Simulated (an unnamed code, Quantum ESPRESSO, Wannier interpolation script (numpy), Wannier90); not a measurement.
# Do two codes agree on the Hall response of NbIr?, part 2 of 2

The same cell of NbIr goes through two programs. Which numbers are robust?

unnamed code, and Quantum ESPRESSO with Wannier90; PBE, plane waves, spinors with spin–orbit coupling; Wannier interpolation.

So far. Step 4 (Berry-phase sums): On the meshes from coarse to fine the spin Hall component z:xy at 300 K reads 198, 244 and 192 (hbar/e) S/cm. The last step changes it by about 27 %, so the sum is not converged. Step 5 (SCF on spinors, Quantum ESPRESSO): The run, held to time reversal, converged; its Fermi energy lies at 22.03 eV on this program's zero.

## Step 9: Sums over the zone

Level of this step: Wannier interpolation of PBE plane-wave DFT on spinors with spin-orbit coupling, PseudoDojo norm-conserving fully relativistic potentials; rigid bands, intrinsic parts (Wannier interpolation script (numpy)).

The same sums are made on Wannier90's model.

A script takes Wannier90's subspace and gauge as they are, with no iterations of its own, and reads the exact spin matrices. Pairs of states closer than 0.02 eV are damped in the spin and orbital sums (the key broadening serves the optics alone). Meshes are rounded to multiples of the Wannier mesh, and the results are averaged over the point group, which imposes its zeros and equalities. The key l_leaves_out drops the listed p shells from the orbital operator. 

berry.in reads:

```
seed = w
model = wannier90
reduce_mesh = true
fermi_energy = 22.03203
temperature = 300
threads = 2
electrons = 14
meshes = 20 20 16  40 40 32  60 60 48
outer_window = 13.32 63.33
frozen_window = 13.32 25.03
l_leaves_out = 2 5  # p shells of the metals
broadening = 0.05
```

Started as:

```
$ python berry.py berry.in
```

The program printed:

```text
Wannier interpolation of Berry-phase quantities

 bands 74, functions 36, k-points 100 (5 5 4), neighbours 6
 states in the outer window: 66 to 72; frozen: 14 to 22
 subspace: Omega_I = 33.2467 A^2 [...]; least singular value of the projections 5.02e-02; [...]; share on the trial orbitals 0.9789
 total spread 56.5391 A^2
   n      centre (A)                     spread (A^2)
   1    1.4252    1.4252    1.9305     2.4658
   2    1.4252    1.4252    1.9305     2.4658
   3    1.4252    1.4252    1.9305     2.6588
   4    1.4252    1.4252    1.9305     2.6588
   5    1.4252    1.4252    1.9305     2.6303
   6    1.4252    1.4252    1.9305     2.6303
[...]
sums are averaged over 32 operations of the point group (16 with time reversal)
 Fermi level of the model for 14 electrons at 300 K: 22.0262 eV (-6 meV from the typed one)
 model ready after 7 s

 anomalous Hall conductivity at the Fermi level (S/cm)
   mesh            T = 0: yz          zx          xy    |  T: yz          zx          xy       seconds   points summed
   20   20   16          0.0         0.0         0.0  |         0.0         0.0         0.0       8.0      6400
   40   40   32          0.0         0.0         0.0  |         0.0         0.0         0.0       9.4      7500
   60   60   48          0.0         0.0         0.0  |         0.0         0.0         0.0      23.6     19600
 mesh 20 20 16: spin Hall z:xy x:yz y:zx     198.2     167.1     121.5; orbital    4279.0    3460.8    2556.4; Nernst   0.000   0.000   0.000
 mesh 40 40 32: spin Hall z:xy x:yz y:zx     222.1     151.3     104.0; orbital    4388.5    3451.1    2427.2; Nernst   0.000   0.000   0.000
 mesh 60 60 48: spin Hall z:xy x:yz y:zx     214.5     149.6      96.7; orbital    4298.3    3494.9    2516.1; Nernst   0.000   0.000   0.000
 largest part removed by the averaging on the shifted mesh 20 20 16 (noise of model and mesh): ahc 0, shc 40, ohc 136

 at the Fermi level, T = 300 K: states below 13.999, density of states 1.654 /eV a cell
[...]
plasma energies xx yy zz (eV):    7.718    7.718    7.453
[...]
spin Hall conductivity ((hbar/e) S/cm); rows current, columns field
   x         0.0        0.0        0.0
             0.0        0.0      149.6
             0.0      -96.7        0.0
   y         0.0        0.0     -149.6
             0.0        0.0        0.0
            96.7        0.0        0.0
   z         0.0      214.5        0.0
          -214.5        0.0        0.0
             0.0        0.0        0.0
 orbital (atom-centred) Hall conductivity ((hbar/e) S/cm); rows current, columns field
   x         0.0        0.0        0.0
             0.0        0.0     3494.9
             0.0    -2516.1        0.0
   y         0.0        0.0    -3494.9
             0.0        0.0        0.0
          2516.1        0.0        0.0
   z         0.0     4298.3        0.0
         -4298.3        0.0        0.0
             0.0        0.0        0.0
[...]
done after 48 s
```

The job ended after 48 s (2 threads of Arm Neoverse V2, shared host; peak memory 0.45 GiB).

The model follows the run's bands within 1.5 eV of the Fermi energy to 28 meV r.m.s. and 176 meV at worst, inside the 50 and 400 meV that were set as limits.

On the meshes from coarse to fine the spin Hall component z:xy at 300 K reads 198, 222 and 214 (hbar/e) S/cm. The last step changes it by about 4 %.

## Step 10: The two chains compared

Potentials: norm-conserving in the unnamed code, norm-conserving in Quantum ESPRESSO (the same PseudoDojo files). Cutoffs 890 and 952.4 eV, self-consistent meshes 7×7×6 and 7×7×6, smearing 0.05 and 0.05 eV.

| quantity | unnamed code | Quantum ESPRESSO |
| --- | --- | --- |
| spin Hall conductivity ((hbar/e) S/cm) | 192 | 214 |
| miss along the path near the Fermi energy, r.m.s. (eV) | 0.03308 | 0.0281 |

The runs together, line y:zx. The spin Hall conductivity, y:zx by shift of the Fermi energy, zero at the neutral filling; values in (hbar/e) S/cm:

| shift of the Fermi energy (eV) | unnamed code | Quantum ESPRESSO |
| --- | --- | --- |
| -1.50 | 610 | 606 |
| -1.40 | 431 | 432 |
| -1.35 | 445 | 460 |
| -1.25 | 514 | 576 |
| -1.20 | 534 | 599 |
| -1.10 | 593 | 638 |
| -1.00 | 623 | 654 |
| -0.95 | 641 | 668 |
| -0.85 | 693 | 721 |
| -0.75 | 589 | 623 |
| -0.70 | 511 | 539 |
| -0.60 | 342 | 344 |
| -0.55 | 309 | 287 |
| -0.45 | 308 | 249 |
| -0.35 | 315 | 233 |
| -0.30 | 317 | 251 |
| -0.20 | 306 | 260 |
| -0.10 | 234 | 203 |
| -0.05 | 171 | 148 |
| 0.00 | 115 | 96.7 |
| 0.05 | 68.1 | 58.1 |
| 0.10 | 25.7 | 19.9 |
| 0.20 | -26.2 | -20.3 |
| 0.30 | -9.1 | 9 |
| 0.35 | -10.5 | 13.3 |
| 0.45 | -33.3 | -4 |
| 0.55 | -50.7 | -17.8 |
| 0.60 | -48 | -19.5 |
| 0.70 | -38.4 | -18.9 |
| 0.75 | -25.8 | -2.9 |
| 0.85 | 18 | 42 |
| 0.95 | 48.5 | 79.9 |
| 1.00 | 71.4 | 109 |
| 1.10 | 118 | 160 |
| 1.20 | 175 | 232 |
| 1.25 | 224 | 276 |
| 1.35 | 334 | 351 |
| 1.40 | 346 | 375 |
| 1.50 | 249 | 349 |

## Step 11: Size in conductance quanta

The volume an atom is 15.68 Å³, and its cube root, d = 2.50 Å, serves as a length scale. One conductance quantum over that length gives (e²/h)/d = 3.874×10⁻⁵ S / 2.50×10⁻⁸ cm = 1550 S/cm. The computed 214 (ħ/e) × S/cm is 0.14 of that. For a sample with a resistivity of 50 μΩ cm (σ = 2×10⁴ S/cm, a value assumed for the example) the spin Hall angle, θ = (2e/ħ) σ_s/σ, would be 2 × 214/20000 = 2.1 %; authors who leave out the factor 2 quote half of that.

## Step 12: Results

```yaml
spin_hall_conductivity_dft: 192 (hbar/e) S/cm
spin_hall_conductivity_quantum_espresso: 214 (hbar/e) S/cm
```

**Reading.** The spin Hall conductivities, 192 and 214, differ by 10 % of the larger, which lies inside the last mesh step of the sums (52), so no difference between the programs is shown. In doubt for the unnamed code: the spin Hall value (not converged in the mesh). Over the scan the two curves (y:zx) lie furthest apart at a shift of 1.50 eV (249 against 349), which is 14 % of the larger curve's peak. Both models are summed by one script on like meshes, so this tests the states and the Wannier functions, not the sum. The spin operators differ too: projected for the unnamed code, exact for Quantum ESPRESSO. postw90, at 0 K, on coarse meshes and at the typed Fermi energy, gives a spin Hall component z:xy of 308 on 15×15×12; sums at 0 K on such meshes scatter, so these are rough checks. The orbital Hall values in the logs, 4200 and 4298, use the same shells but different trial orbitals. Only the intrinsic part is computed; wherever there are carriers, scattering adds side-jump and skew parts of either sign.

[Logs and program files are shortened in this print: banners, set-up blocks, solver, clock and traceback lines can be left out without a mark of their own.]

[Logs are printed without paths, hosts, clocks, repeated set-up lines and the standing remarks that a program may print on its own settings, such as how far it seeks lower states.]

[Hosts, paths, dates, database ids (printed as entryN), source tags and the programs' standing remarks are cut or masked in the printed files.]

[Where a cell is said to come from a database of computed structures, the database is the Materials Project.]

[Lattice constants of own cells that a recipe calls measured were typed without a cited source.]

[This study's Quantum ESPRESSO runs used version 7.5.]
